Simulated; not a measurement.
# Charge state 0 of Ru_Al in AlN (F-43m), part 2 of 2

Wanted: the geometry of Ru_Al at charge 0 in AlN (F-43m), and the states that it brings. We take a cell of 54 host atoms with 1 Al taken out and 1 Ru put in.

Plane-wave PAW DFT, r2SCAN; relaxation and single points of a defect supercell.

So far: Starting point; Relaxing the atoms, r2SCAN.

### 3. Single point on the relaxed structure

Level of this step: plane-wave PAW DFT, r2SCAN; single point of a neutral defect supercell on the structure relaxed with r2SCAN; PAW set soft_1.

The relaxed structure is kept and the sampling changed to a 2×2×2 shifted mesh. This run also reports how far each state near the gap is spread, and the spin density at the nuclei.

The sampling is now a 2×2×2 shifted mesh.

Contents of q0_M5.point/input.yaml:

```yaml
crystal:
  checkpoint: "../q0_M5.relax.run"
  host: checkpoint
basis:
  ecutwfc: 500
  xc_grid: 2
hamiltonian:
  xc: r2scan
  pseudopotentials: { kind: paw, paw: { folder: soft_1 } }
kpoints:
  mp_grid: { grid: [2, 2, 2], shift: [0.5, 0.5, 0.5] }
magnetization:
  spin_polarized: true
  initial_magnetization: 5
  spin_locking: { lock_magnetization: hard }
scf:
  occupations: { method: fermi_dirac, width: 0.01 }
  max_iter: 100
output:
  forces: true
  eigenvalues: true
  charged_corrections:
    epsilon: 4.64
    static_epsilon: 8.51
    defect_position: [0.333333, 0.666667, 0.666667]
  eigenstates: { localisation: true }
  populations: true
  efg: {}
checkpoint:
  read: "../q0_M5.relax.run"
  write: "../q0_M5.point.run"
  compress: false
  write_wavefunctions: false
  write_every: 100000
```

Run with:

```
$ dft run input.yaml --threads 4 --pin off --max-ram 7536MiB --backend cpu --events-out ev --progress --plain --runs-dir out
```

Numbers of over 12 decimals in the logs are rounded to 6 here.

The program printed:

```text
[...]
crystal.checkpoint: the structure is that of <dir>, a `relax` run, at its step 5: its result, under r2scan at a charge of 0 e; 54 atoms read, 1 with a starting moment; crystal.structure_sha256 for this input is
Ru: output.efg is read without spin–orbit coupling, which moves field gradients at and beside such atoms by some per cent and up to a factor of two; PAW files take it under magnetization.noncollinear and magnetization.spin_orbit
[...]
Crystal: 54 atoms, lattice volume = 563.102 Å³
Basis set: ecut = 500 eV, 14331 PW (Γ), exchange–correlation on 144×144×144 points (8 copies of the dense FFT grid, shifted against one another)
Bands: 171, of which v1, the nominal top of the filled ones, is band 115 counted from 1 (114 counted from 0)
Symmetry: 1 space group operations
[...]
k-points: 4 of 8 (time reversal used)
[...]
Stability of the state it starts from, as read at its close in the collinear treatment: not read, because the mixer in use, unlike msr1, does not test its closes by its own steps (another_mixer); its run was given moments
Starting moments: Σ|m| = 5 μB on 1 of 54 sites; this step starts from the density that it was given
[...]
SCF iter  10: F=-30411.071201 eV  HF=-30411.071201 eV  |F-HF|=3.89e-9  |Δ(HF+E_count)|=   2.67e-8  Δρ=1.35e-6 (↑1.35e-6 ↓1.29e-6)  dr2=2.26e-8  dr2_τ=3.75e-10  dr2_m=4.27e-10  M=5.000 μB ∫|m|=5.033 μB  ethr=4.37e-11  ⟨swp⟩=9.4  Hψ=5175  notcnv=0
SCF 1 converged in 10 iterations: F = -30411.071201 eV  dr2 = 2.26e-8
[...]
this state was not tested for a lower state beside it, because the mixer in use, unlike msr1, does not test its closes by its own steps (another_mixer; see scf.mixing.algorithm and scf.lower_state_search)
SCF converged after 10 iterations
Magnetization: 5.0000 μB (117.0000 up, 112.0000 down)
Absolute magnetization: 5.0329 μB (∫|ρ↑−ρ↓|, with the PAW one-centre terms)
[...]
Per-site moments (μB) at R_I (Å): [(0.000157236, 0.779487), (2.6928131913990982e-5, 0.779673), (0.000158845, 0.779485), [... 51 left out ...]
Free energy (F): -30411.071201 eV
[...]
Internal energy: -30411.071201 eV  (E = F + TS)
E sigma→0 (E₀):  -30411.071201 eV
Fermi energy:    9.225255 (↑ 10.229203, ↓ 8.286693) eV
[...]
--- Forces (eV/Å), atoms counted from 1 ---
  atom   1  Al     0.04271712     0.03815755     0.03650655
  atom   2  N     -0.04230222    -0.03866112    -0.04031650
  [... 10 atoms left out ...]
  atom  13  Al     0.05623263    -0.00168458     0.00349231
  [... 4 atoms left out ...]
  atom  18  N     -0.12053880     0.04770256     0.05217030
  [... 6 atoms left out ...]
  atom  25  Al    -0.00567374     0.05747947     0.00524064
  [... 4 atoms left out ...]
  atom  30  N      0.05508619    -0.12508886     0.04975278
  atom  31  Al     0.05417155     0.05970158     0.01108116
  [... 2 atoms left out ...]
  atom  34  N      0.05451282     0.04771517    -0.12564379
  atom  35  Ru    -0.00513615     0.00725492     0.00180824
  atom  36  N     -0.06085710    -0.06669735    -0.06239766
  [... 10 atoms left out ...]
  atom  47  Al    -0.00043139     0.05891151     0.00193038
  [... 5 atoms left out ...]
  atom  53  Al     0.00429345     0.05597090     0.05738640
  [... 1 atom left out ...]
  max |Σ_I F_I| component: 1.82e-2 eV/Å
--- PAW observables at the nuclei: V_zz in 10²¹ V/m², potentials from the cell's mean, atoms counted from 1 ---
  [... 24 lines on atoms farther from the defect left out ...]
  atom  13  Al V_zz =    -0.591768   η = 0.4533   by run symmetry: allowed
            electrostatic potential = -1231.330543 V   contact ρ = 10108.230409 e/Å³   contact ρ_s (e/Å³): all electrons +0.119715, valence +0.115381
  [... 8 lines on atoms farther from the defect left out ...]
  atom  18  N  V_zz =    +1.196691   η = 0.0420   by run symmetry: allowed
[...]
atom  25  Al V_zz =    -0.589632   η = 0.4679   by run symmetry: allowed
[...]
atom  30  N  V_zz =    +1.199809   η = 0.0456   by run symmetry: allowed
[...]
atom  31  Al V_zz =    -0.538951   η = 0.7219   by run symmetry: allowed
[...]
atom  34  N  V_zz =    +1.197775   η = 0.0434   by run symmetry: allowed
[...]
atom  35  Ru V_zz =    +0.293446   η = 0.2934   by run symmetry: allowed
[...]
atom  36  N  V_zz =    +1.220014   η = 0.0032   by run symmetry: allowed
[...]
atom  47  Al V_zz =    -0.589399   η = 0.4368   by run symmetry: allowed
[...]
atom  53  Al V_zz =    -0.540498   η = 0.6908   by run symmetry: allowed
[...]
--- Band table (eV; the first three rows and the last of 8) ---
[...]
[... further k-points left out ...]
--- Löwdin populations: 54 sites ---
  site symbol       q [e]    m [muB]
     0     Al      1.8871     0.0002
     1      N      6.0463     0.0001
  [... 10 atoms left out ...]
    12     Al      1.9066     0.0137
  [... 4 atoms left out ...]
    17      N      5.9918     0.3174
  [... 6 atoms left out ...]
    24     Al      1.9066     0.0137
  [... 4 atoms left out ...]
    29      N      5.9919     0.3174
    30     Al      1.9062     0.0139
  [... 2 atoms left out ...]
    33      N      5.9918     0.3174
    34     Ru     14.7473     3.2295
    35      N      5.9935     0.3149
  [... 10 atoms left out ...]
    46     Al      1.9066     0.0137
  [... 5 atoms left out ...]
    52     Al      1.9062     0.0139
  [... 1 atom left out ...]
  spilling = 0.008025 (of n_electrons = 229.000000)
```

Wall time 1.9 min (4 threads of Arm Neoverse V1, shared host); peak memory 3.1 GiB; 7.4 min of CPU time.

The column dr2 measures how far the density is from self-consistency, as an energy; F and HF (Harris–Foulkes) agree once it is small.

Under r2SCAN at a 2×2×2 shifted mesh the largest force component on this structure is 0.13 eV/Å, so it isn't at rest in these settings.

States next to the filling edge at the first k-point, on the run's own zero (eigenstates.tsv). The participation number counts the atoms that a state is spread over, of 54; bands count from 0.

| spin | band | energy (eV) | occupation | participation | largest share on | share |
| --- | --- | --- | --- | --- | --- | --- |
| down | 106 | 6.619 | 1.00 | 25.4 | N50 | 0.09 |
| down | 107 | 6.687 | 1.00 | 28.6 | N20 | 0.06 |
| down | 108 | 6.744 | 1.00 | 32.0 | N54 | 0.07 |
| down | 109 | 6.745 | 1.00 | 32.0 | N24 | 0.06 |
| down | 110 | 6.940 | 1.00 | 29.1 | N2 | 0.06 |
| down | 111 | 6.941 | 1.00 | 29.1 | N44 | 0.06 |
| down | 112 | 9.632 | 0.00 | 2.0 | Ru35 | 0.70 |
| down | 113 | 9.632 | 0.00 | 2.0 | Ru35 | 0.70 |
| down | 114 | 10.451 | 0.00 | 4.0 | Ru35 | 0.48 |
| down | 115 | 10.604 | 0.00 | 4.1 | Ru35 | 0.47 |
| down | 116 | 10.604 | 0.00 | 4.1 | Ru35 | 0.47 |
| up | 111 | 6.908 | 1.00 | 26.1 | N44 | 0.07 |
| up | 112 | 7.108 | 1.00 | 7.2 | Ru35 | 0.32 |
| up | 113 | 7.108 | 1.00 | 7.2 | Ru35 | 0.32 |
| up | 114 | 8.611 | 1.00 | 4.8 | Ru35 | 0.38 |
| up | 115 | 8.818 | 1.00 | 5.2 | Ru35 | 0.36 |
| up | 116 | 8.819 | 1.00 | 5.2 | Ru35 | 0.36 |
| up | 117 | 12.057 | 0.00 | 42.7 | Ru35 | 0.07 |
| up | 118 | 12.295 | 0.00 | 47.9 | N10 | 0.03 |
| up | 119 | 12.343 | 0.00 | 47.4 | Al9 | 0.03 |
| up | 120 | 12.343 | 0.00 | 47.4 | Al9 | 0.03 |
| up | 121 | 13.074 | 0.00 | 44.0 | Al15 | 0.04 |

Under r2SCAN at the first k-point of a 2×2×2 shifted mesh, the highest filled state is spin up, spread over 5 of 54 atoms, and the lowest empty one, 0.81 eV above it, is spin down, spread over 2 of 54 atoms.

Valence electrons by atom (Löwdin), nearest atoms first, with the excess over far atoms of the same element, which can also hold differences between inequivalent host sites (the log counts sites from 0):

| atom | distance from the centre (Å) | electrons | excess |
| --- | --- | --- | --- |
| Ru35 | 0.01 | 14.747 | - |
| N30 | 2.06 | 5.992 | -0.058 |
| N36 | 2.06 | 5.994 | -0.057 |
| N18 | 2.06 | 5.992 | -0.058 |
| N34 | 2.06 | 5.992 | -0.058 |
| Al25 | 3.11 | 1.907 | 0.020 |
| Al31 | 3.11 | 1.906 | 0.019 |
| Al13 | 3.11 | 1.907 | 0.020 |

The largest moments in the atoms' spheres: Ru35 2.40, N34 0.21, N30 0.21, N18 0.21, N36 0.21, N50 0.02 μB.

Contact couplings A = (2/3) μ0 ge μB gN μN ρs / (2S h), for each element's most abundant magnetic isotope:

| atom | isotope | distance from the centre (Å) | contact spin density (e/Å³) | A (MHz) |
| --- | --- | --- | --- | --- |
| Ru35 | 101Ru | 0.01 | -8.74 | 59.7 |
| N36 | 14N | 2.06 | 0.572 | 5.5 |
| N30 | 14N | 2.06 | 0.561 | 5.4 |
| N34 | 14N | 2.06 | 0.560 | 5.4 |
| N18 | 14N | 2.06 | 0.560 | 5.4 |
| Al17 | 27Al | 3.11 | 0.121 | 4.2 |
| Al29 | 27Al | 3.11 | 0.121 | 4.2 |
| Al33 | 27Al | 3.12 | 0.121 | 4.2 |
| Al5 | 27Al | 3.12 | 0.120 | 4.1 |
| Al13 | 27Al | 3.11 | 0.120 | 4.1 |

From the caveats of place-levels on the r2SCAN run of this state at a 2×2×2 shifted mesh, each cut to its opening words:

- charge 0 (5 μB): its alignment with the host at atomic sites is doubtful: the mean over the far sites moves by +0.1176 eV from their farther parts to their nearer, more than [...]
- charge 0 (5 μB): flagged: stability check not made

### 4. Summary of results

* charge: 0
* total moment: 5.00 μB, locked in the input
* energy over the lowest state of this charge, uncorrected: 0.17 eV
* energy gained in the first finished relaxation of this state as set up: 3.15 eV, from the randomly displaced start
* largest displacement from the ideal sites: 0.17 Å
* neighbours of Ru35: N 2.06, N 2.06, N 2.06, N 2.06, Al 3.11, Al 3.11, Al 3.11, Al 3.11, Al 3.11, Al 3.11, Al 3.11, Al 3.11, Al 3.11, Al 3.11 Å
* move of Ru35 off its site: 0.01 Å
* highest filled state at the first k-point: spin up, spread over 5 of 54 atoms
* lowest empty state at the first k-point: 0.81 eV above it, spin down, spread over 2 of 54 atoms
* largest moment in an atom's sphere: 2.40 μB on Ru35
* largest contact hyperfine coupling: 60 MHz (101Ru, Ru35)

**Reading.** At charge 0 the cell relaxes by 3.15 eV from its start (a figure that depends in part on that start) in its first finished relaxation; after the last one (r2SCAN) atoms stand up to 0.17 Å from the ideal sites; at the first k-point the highest filled state is spread over 5 of 54 atoms and the lowest empty one lies 0.81 eV above it. place-levels (r2SCAN) holds charge 0 at 1 μB (lowest), 5 μB (0.17 eV over the lowest) and 3 μB (0.33 eV over the lowest), and puts (+1/0) at 2.48 eV and (0/−1) at 3.01 eV above the valence top, with a gap of 3.92 eV. Another run of this charge, with another spin or start, lies 0.17 eV lower under r2SCAN at a 2×2×2 shifted mesh, a margin that sampling or further relaxation can turn. The energy fell by 3.150 eV from the randomly displaced start; against the sites as typed, N34 ends farthest off, by 0.17 Å, once the mean shift is taken out. What this leaves open: r2SCAN makes the gap too small and tends to spread out bound carriers; spin–orbit coupling, which can matter with heavy atoms, is left out; force components of up to 0.13 eV/Å remain in a run at the final settings.

[Logs are printed without paths, hosts, clocks, repeated set-up lines and the standing remarks that a program may print on its own settings, such as how far it seeks lower states.]

[Hosts, paths, dates, database ids (printed as entryN), source tags and the programs' standing remarks are cut or masked in the printed files.]

[A defect's name tells the site on which it was built; relaxed atoms can leave that site.]

[For some hosts the program warned that the k-mesh of the response run may be too coarse for force constants and the static dielectric constant; such warnings are not shown here.]
